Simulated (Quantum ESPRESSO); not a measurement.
# CuWO4: which magnetic order is lowest

A self-consistent run ends on one state, which hangs on the start. Several orders of CuWO4 are started in Quantum ESPRESSO and their energies compared.

Program: Quantum ESPRESSO 7.5. Level of theory: LDA with U = 6 eV on Cu d (ortho-atomic projectors); plane waves with GBRV 1.5 LDA potentials, no spin-orbit coupling. Results are calculated unless marked as measured.

## (1) Set-up

The cell holds 12 atoms: 2 Cu, 2 W and 8 O. Its edges and angles: a = 4.696 Å, b = 4.874 Å, c = 5.829 Å, α = 88.4°, β = 82.8°, γ = 87.6°.

The cell comes from the Crystallography Open Database.

## (2) Run 1, typed as ferro ++

The signs are those of the starting moments on the seeded atoms, the atoms that are given a moment.

File pw.in:

```
&CONTROL
  calculation = 'scf'
  prefix = 'pwscf'
  outdir = './tmp'
  pseudo_dir = './pseudo'
  disk_io = 'nowf'
/
&SYSTEM
  ibrav = 0
  celldm(1) = 8
  nat = 12
  ntyp = 3
  ecutwfc = 40
  ecutrho = 280
  nbnd = 74
  occupations = 'smearing'
  smearing = 'fd'
  degauss = 0.00367493
  nspin = 2
  starting_magnetization(1) = 0.0526
  starting_magnetization(2) = 0
  starting_magnetization(3) = 0
/
&ELECTRONS
  conv_thr = 2.4d-08
  electron_maxstep = 150
  mixing_beta = 0.3
/
ATOMIC_SPECIES
Cu     63.5460 cu_lda_v1.2.uspp.F.UPF
W     183.8400 w_lda_v1.2.uspp.F.UPF
O      15.9990 o_lda_v1.2.uspp.F.UPF
CELL_PARAMETERS alat
   1.1093637214616    0.0000000000000    0.0000000000000
   0.0490111256506    1.1501774026444    0.0000000000000
   0.1728010651790    0.0318361699831    1.3655729172783
ATOMIC_POSITIONS crystal
Cu      0.4962000000    0.7638000000    0.6621000000
Cu      0.5038000000    0.2362000000    0.3379000000
W       0.0166000000    0.7330000000    0.1745000000
W       0.9834000000    0.2670000000    0.8255000000
O       0.2481000000    0.5829000000    0.3556000000
O       0.7519000000    0.4171000000    0.6444000000
O       0.2243000000    0.5676000000    0.8769000000
O       0.7757000000    0.4324000000    0.1231000000
O       0.7293000000    0.9044000000    0.3859000000
O       0.2707000000    0.0956000000    0.6141000000
O       0.7845000000    0.9488000000    0.9036000000
O       0.2155000000    0.0512000000    0.0964000000
K_POINTS automatic
4 4 4 0 0 0
HUBBARD {ortho-atomic}
U Cu-3d 6.0000
```

The run is started by

```console
$ OMP_NUM_THREADS=1 mpirun -n 4 pw.x -nk 4 -in pw.in > pw.out
```

The program printed:

```text
Program PWSCF v.7.5 starts

     Message from routine setup:
     using ibrav=0 with symmetry is DISCOURAGED, use correct ibrav instead

     K-points division:     npool     =       4
     Subspace diagonalization in iterative solution of the eigenvalue problem:

     G-vector sticks info
     --------------------
     sticks:   dense  smooth     PW     G-vecs:    dense   smooth      PW
     Sum        1821    1039    307                70665    30509    4859

     Using Slab Decomposition

     bravais-lattice index     =            0
     lattice parameter (alat)  =       8.0000  a.u.
     unit-cell volume          =     892.1208 (a.u.)^3
     number of atoms/cell      =           12
     number of atomic types    =            3
     number of electrons       =       114.00
     number of Kohn-Sham states=           74
     kinetic-energy cutoff     =      40.0000  Ry
     charge density cutoff     =     280.0000  Ry
     scf convergence threshold =      2.4E-08
     mixing beta               =       0.3000
     number of iterations used =            8  plain     mixing
     Exchange-correlation= SLA  PZ   NOGX NOGC
                           (   1   1   0   0   0   0   0)
     Hubbard projectors: ortho-atomic
     Hubbard parameters of DFT+U (Dudarev formulation) in eV:
     U(Cu-3d) =  6.0000

     Internal variables: lda_plus_u =T, lda_plus_u_kind = 0

     Internal variables: orbital_resolved =F, hub_pot_fix =F, apply_U = F

     celldm(1)=   8.000000  celldm(2)=   0.000000  celldm(3)=   0.000000
     celldm(4)=   0.000000  celldm(5)=   0.000000  celldm(6)=   0.000000

     crystal axes: (cart. coord. in units of alat)
               a(1) = (   1.109364   0.000000   0.000000 )
               a(2) = (   0.049011   1.150177   0.000000 )
               a(3) = (   0.172801   0.031836   1.365573 )

     reciprocal axes: (cart. coord. in units 2 pi/alat)
               b(1) = (  0.901418 -0.038411 -0.113171 )
               b(2) = (  0.000000  0.869431 -0.020269 )
               b(3) = (  0.000000  0.000000  0.732293 )

     PseudoPot. # 1 for Cu read from file:
     cu_lda_v1.2.uspp.F.UPF
     Pseudo is Ultrasoft + core correction, Zval = 19.0
     Generated by new atomic code, or converted to UPF format
     Using radial grid of  867 points,  6 beta functions with:
                l(1) =   0
                l(2) =   0
                l(3) =   1
                l(4) =   1
                l(5) =   2
                l(6) =   2
     Q(r) pseudized with  8 coefficients,  rinner =    1.150   1.150   1.150
                                                       1.150   1.150

     PseudoPot. # 2 for W  read from file:
     w_lda_v1.2.uspp.F.UPF
     Pseudo is Ultrasoft + core correction, Zval = 14.0
     Generated by new atomic code, or converted to UPF format
     Using radial grid of  923 points,  8 beta functions with:
                l(1) =   0
                l(2) =   0
                l(3) =   0
                l(4) =   1
                l(5) =   1
                l(6) =   2
                l(7) =   2
                l(8) =   3
     Q(r) pseudized with  6 coefficients,  rinner =    1.350   1.350   1.350
                                                       1.350   1.350   1.350
                                                       1.350

     PseudoPot. # 3 for O  read from file:
     o_lda_v1.2.uspp.F.UPF
     Pseudo is Ultrasoft + core correction, Zval =  6.0
     Generated by new atomic code, or converted to UPF format
     Using radial grid of  737 points,  5 beta functions with:
                l(1) =   0
                l(2) =   0
                l(3) =   1
                l(4) =   1
                l(5) =   2
     Q(r) pseudized with  8 coefficients,  rinner =    0.900   0.900   0.900
                                                       0.900   0.900

     atomic species   valence    mass     pseudopotential
     Cu               19.00    63.54600     Cu( 1.00)
     W                14.00   183.84000     W ( 1.00)
     O                 6.00    15.99900     O ( 1.00)

     Starting magnetic structure
     atomic species   magnetization
     Cu              0.053
     W               0.000
     O               0.000

      2 Sym. Ops., with inversion, found

   Cartesian axes

     site n.     atom                  positions (alat units)
         1        Cu     tau(   1) = (   0.7023126   0.8995842   0.9041458  )
         2        Cu     tau(   2) = (   0.6288634   0.2824293   0.4614271  )
         3        W      tau(   3) = (   0.0844944   0.8486354   0.2382925  )
         4        W      tau(   4) = (   1.2466815   0.3333781   1.1272804  )
         5        O      tau(   5) = (   0.3652498   0.6817594   0.4855977  )
         6        O      tau(   6) = (   0.9659261   0.5002542   0.8799752  )
         7        O      tau(   7) = (   0.4281783   0.6807578   1.1974709  )
         8        O      tau(   8) = (   0.9029977   0.5012557   0.1681020  )
         9        O      tau(   9) = (   0.9200686   1.0525060   0.5269746  )
        10        O      tau(  10) = (   0.4111074   0.1295076   0.8385983  )
        11        O      tau(  11) = (   1.0729406   1.1200555   1.2339317  )
        12        O      tau(  12) = (   0.2582353   0.0619581   0.1316412  )

     number of k points=    36  Fermi-Dirac smearing, width (Ry)=  0.0037
                       cart. coord. in units 2pi/alat
        k(    1) = (   0.0000000   0.0000000   0.0000000), wk =   0.0156250
        k(    2) = (   0.0000000   0.0000000   0.1830733), wk =   0.0312500
        k(    3) = (   0.0000000   0.0000000  -0.3661467), wk =   0.0156250
        k(    4) = (   0.0000000   0.2173578  -0.0050674), wk =   0.0312500
        k(    5) = (   0.0000000   0.2173578   0.1780060), wk =   0.0312500
        [... 31 further k-points ...]

     Dense  grid:    70665 G-vectors     FFT dimensions: (  48,  50,  60)

     Smooth grid:    30509 G-vectors     FFT dimensions: (  36,  40,  45)

     Check: negative core charge=   -0.000002
     Generating pointlists ...
     new r_m :   0.1879 (alat units)  1.5030 (a.u.) for type    1
     new r_m :   0.1690 (alat units)  1.3519 (a.u.) for type    2
     new r_m :   0.1690 (alat units)  1.3519 (a.u.) for type    3

     Initial potential from superposition of free atoms

     starting charge     111.7994, renormalised to     114.0000

     negative rho (up, down):  6.247E-02 6.247E-02

     STARTING HUBBARD OCCUPATIONS:

     =================== HUBBARD OCCUPATIONS ===================
     ------------------------ ATOM    1 ------------------------
     Tr[ns(  1)] (up, down, total) =   5.00000  3.00000  8.00000
     Atomic magnetic moment for atom   1 =   2.00000
     [... lines left out ...]
     ------------------------ ATOM    2 ------------------------
     Tr[ns(  2)] (up, down, total) =   5.00000  3.00000  8.00000
     Atomic magnetic moment for atom   2 =   2.00000
     [... lines left out ...]
     Number of occupied Hubbard levels =   16.0000

     Atomic wfc used for Hubbard projectors are orthogonalized

     Starting wfcs are   84 randomized atomic wfcs

     Self-consistent Calculation

     iteration #  1     ecut=    40.00 Ry     beta= 0.30
     Davidson diagonalization with overlap
     ethr =  1.00E-02,  avg # of iterations =  2.2

     =================== HUBBARD OCCUPATIONS ===================
     ------------------------ ATOM    1 ------------------------
     Tr[ns(  1)] (up, down, total) =   4.97070  4.57545  9.54615
     Atomic magnetic moment for atom   1 =   0.39526
     [... lines left out ...]
     ------------------------ ATOM    2 ------------------------
     Tr[ns(  2)] (up, down, total) =   4.97070  4.57545  9.54615
     Atomic magnetic moment for atom   2 =   0.39526
     [... lines left out ...]
     Number of occupied Hubbard levels =   19.0923

     negative rho (up, down):  6.132E-02 6.131E-02

     total energy              =   -1382.67528973 Ry
     estimated scf accuracy    <       5.33392843 Ry

     total magnetization       =     1.82 Bohr mag/cell
     absolute magnetization    =     1.89 Bohr mag/cell

     iteration #  2     ecut=    40.00 Ry     beta= 0.30
     Davidson diagonalization with overlap
     ethr =  4.68E-03,  avg # of iterations =  2.0

     negative rho (up, down):  6.192E-02 6.188E-02

     total energy              =   -1383.71397209 Ry
     estimated scf accuracy    <       0.97859032 Ry

     total magnetization       =     2.00 Bohr mag/cell
     absolute magnetization    =     2.06 Bohr mag/cell

     iteration #  3     ecut=    40.00 Ry     beta= 0.30
     Davidson diagonalization with overlap
     ethr =  8.58E-04,  avg # of iterations =  1.3

     negative rho (up, down):  6.207E-02 6.204E-02

     total energy              =   -1383.85192244 Ry
     estimated scf accuracy    <       0.13500222 Ry

     total magnetization       =     2.00 Bohr mag/cell
     absolute magnetization    =     2.07 Bohr mag/cell

     [... further iterations left out ...]

     iteration # 15     ecut=    40.00 Ry     beta= 0.30
     Davidson diagonalization with overlap
     ethr =  6.99E-10,  avg # of iterations =  1.6

     negative rho (up, down):  6.239E-02 6.235E-02

     total energy              =   -1383.87487629 Ry
     estimated scf accuracy    <       0.00000052 Ry

     total magnetization       =     2.00 Bohr mag/cell
     absolute magnetization    =     2.11 Bohr mag/cell

     iteration # 16     ecut=    40.00 Ry     beta= 0.30
     Davidson diagonalization with overlap
     ethr =  4.57E-10,  avg # of iterations =  2.0

     negative rho (up, down):  6.239E-02 6.235E-02

     total energy              =   -1383.87487707 Ry
     estimated scf accuracy    <       0.00000015 Ry

     total magnetization       =     2.00 Bohr mag/cell
     absolute magnetization    =     2.11 Bohr mag/cell

     iteration # 17     ecut=    40.00 Ry     beta= 0.30
     Davidson diagonalization with overlap
     ethr =  1.33E-10,  avg # of iterations =  2.0

     negative rho (up, down):  6.239E-02 6.235E-02

     total energy              =   -1383.87487753 Ry
     estimated scf accuracy    <       0.00000004 Ry

     total magnetization       =     2.00 Bohr mag/cell
     absolute magnetization    =     2.11 Bohr mag/cell

     iteration # 18     ecut=    40.00 Ry     beta= 0.30
     Davidson diagonalization with overlap
     ethr =  3.46E-11,  avg # of iterations =  2.2

     negative rho (up, down):  6.239E-02 6.235E-02

     Magnetic moment per site  (integrated on atomic sphere of radius R)
     atom   1 (R=0.188)  charge= 16.3329  magn=  0.7215
     atom   2 (R=0.188)  charge= 16.3329  magn=  0.7215
     atom   3 (R=0.169)  charge=  7.3968  magn=  0.0093
     atom   4 (R=0.169)  charge=  7.3968  magn=  0.0093
     atom   5 (R=0.169)  charge=  4.8244  magn=  0.0433
     atom   6 (R=0.169)  charge=  4.8244  magn=  0.0433
     atom   7 (R=0.169)  charge=  4.8300  magn=  0.0461
     atom   8 (R=0.169)  charge=  4.8300  magn=  0.0461
     atom   9 (R=0.169)  charge=  4.8011  magn=  0.1085
     atom  10 (R=0.169)  charge=  4.8011  magn=  0.1085
     atom  11 (R=0.169)  charge=  4.7827  magn=  0.0185
     atom  12 (R=0.169)  charge=  4.7827  magn=  0.0185

     End of self-consistent calculation

     =================== HUBBARD OCCUPATIONS ===================
     ------------------------ ATOM    1 ------------------------
     Tr[ns(  1)] (up, down, total) =   4.94055  4.22542  9.16598
     Atomic magnetic moment for atom   1 =   0.71513
     [... lines left out ...]
     ------------------------ ATOM    2 ------------------------
     Tr[ns(  2)] (up, down, total) =   4.94055  4.22542  9.16598
     Atomic magnetic moment for atom   2 =   0.71513
     [... lines left out ...]
     Number of occupied Hubbard levels =   18.3320

     [... lines left out ...]
     the Fermi energy is     9.6544 ev

!    total energy              =   -1383.87487756 Ry
     estimated scf accuracy    <       0.00000001 Ry
     smearing contrib. (-TS)   =      -0.00000002 Ry
     internal energy E=F+TS    =   -1383.87487754 Ry

     The total energy is F=E-TS. E is the sum of the following terms:
     one-electron contribution =    -859.11413009 Ry
     hartree contribution      =     485.61495048 Ry
     xc contribution           =    -215.60832388 Ry
     ewald contribution        =    -794.90885157 Ry
     Hubbard energy            =       0.14147752 Ry

     total magnetization       =     2.00 Bohr mag/cell
     absolute magnetization    =     2.11 Bohr mag/cell

     convergence has been achieved in  18 iterations

=------------------------------------------------------------------------------=
   JOB DONE.
=------------------------------------------------------------------------------=
```

Elapsed: 2.2 min, on 4 MPI ranks of Intel Xeon Platinum 8375C at 2.90GHz (Ice Lake), shared host; peak memory 1.3 GiB.

Spin moment in the atom's sphere by atom:

```csv
atom,spin moment in the atom's sphere (μB)
Cu1,0.722
Cu2,0.722
W3,0.009
W4,0.009
O5,0.043
O6,0.043
O7,0.046
O8,0.046
O9,0.108
O10,0.108
O11,0.018
O12,0.018
```

Read from the output:

```
smearing term TS       : 2.62e-7 eV
magnetization          : 2 μB
absolute magnetization : 2.111 μB
final state            : ferromagnetic
```

(Continued in part 2 of 2.)

[Logs and program files are shortened in this print: banners, set-up blocks, solver, clock and traceback lines can be left out without a mark of their own.]

[Logs are printed without paths, hosts, clocks, repeated set-up lines and the standing remarks that a program may print on its own settings, such as how far it seeks lower states.]

[Hosts, paths, dates, database ids (printed as entryN), source tags and the programs' standing remarks are cut or masked in the printed files.]

[Where a cell is said to come from a database of computed structures, the database is the Materials Project.]
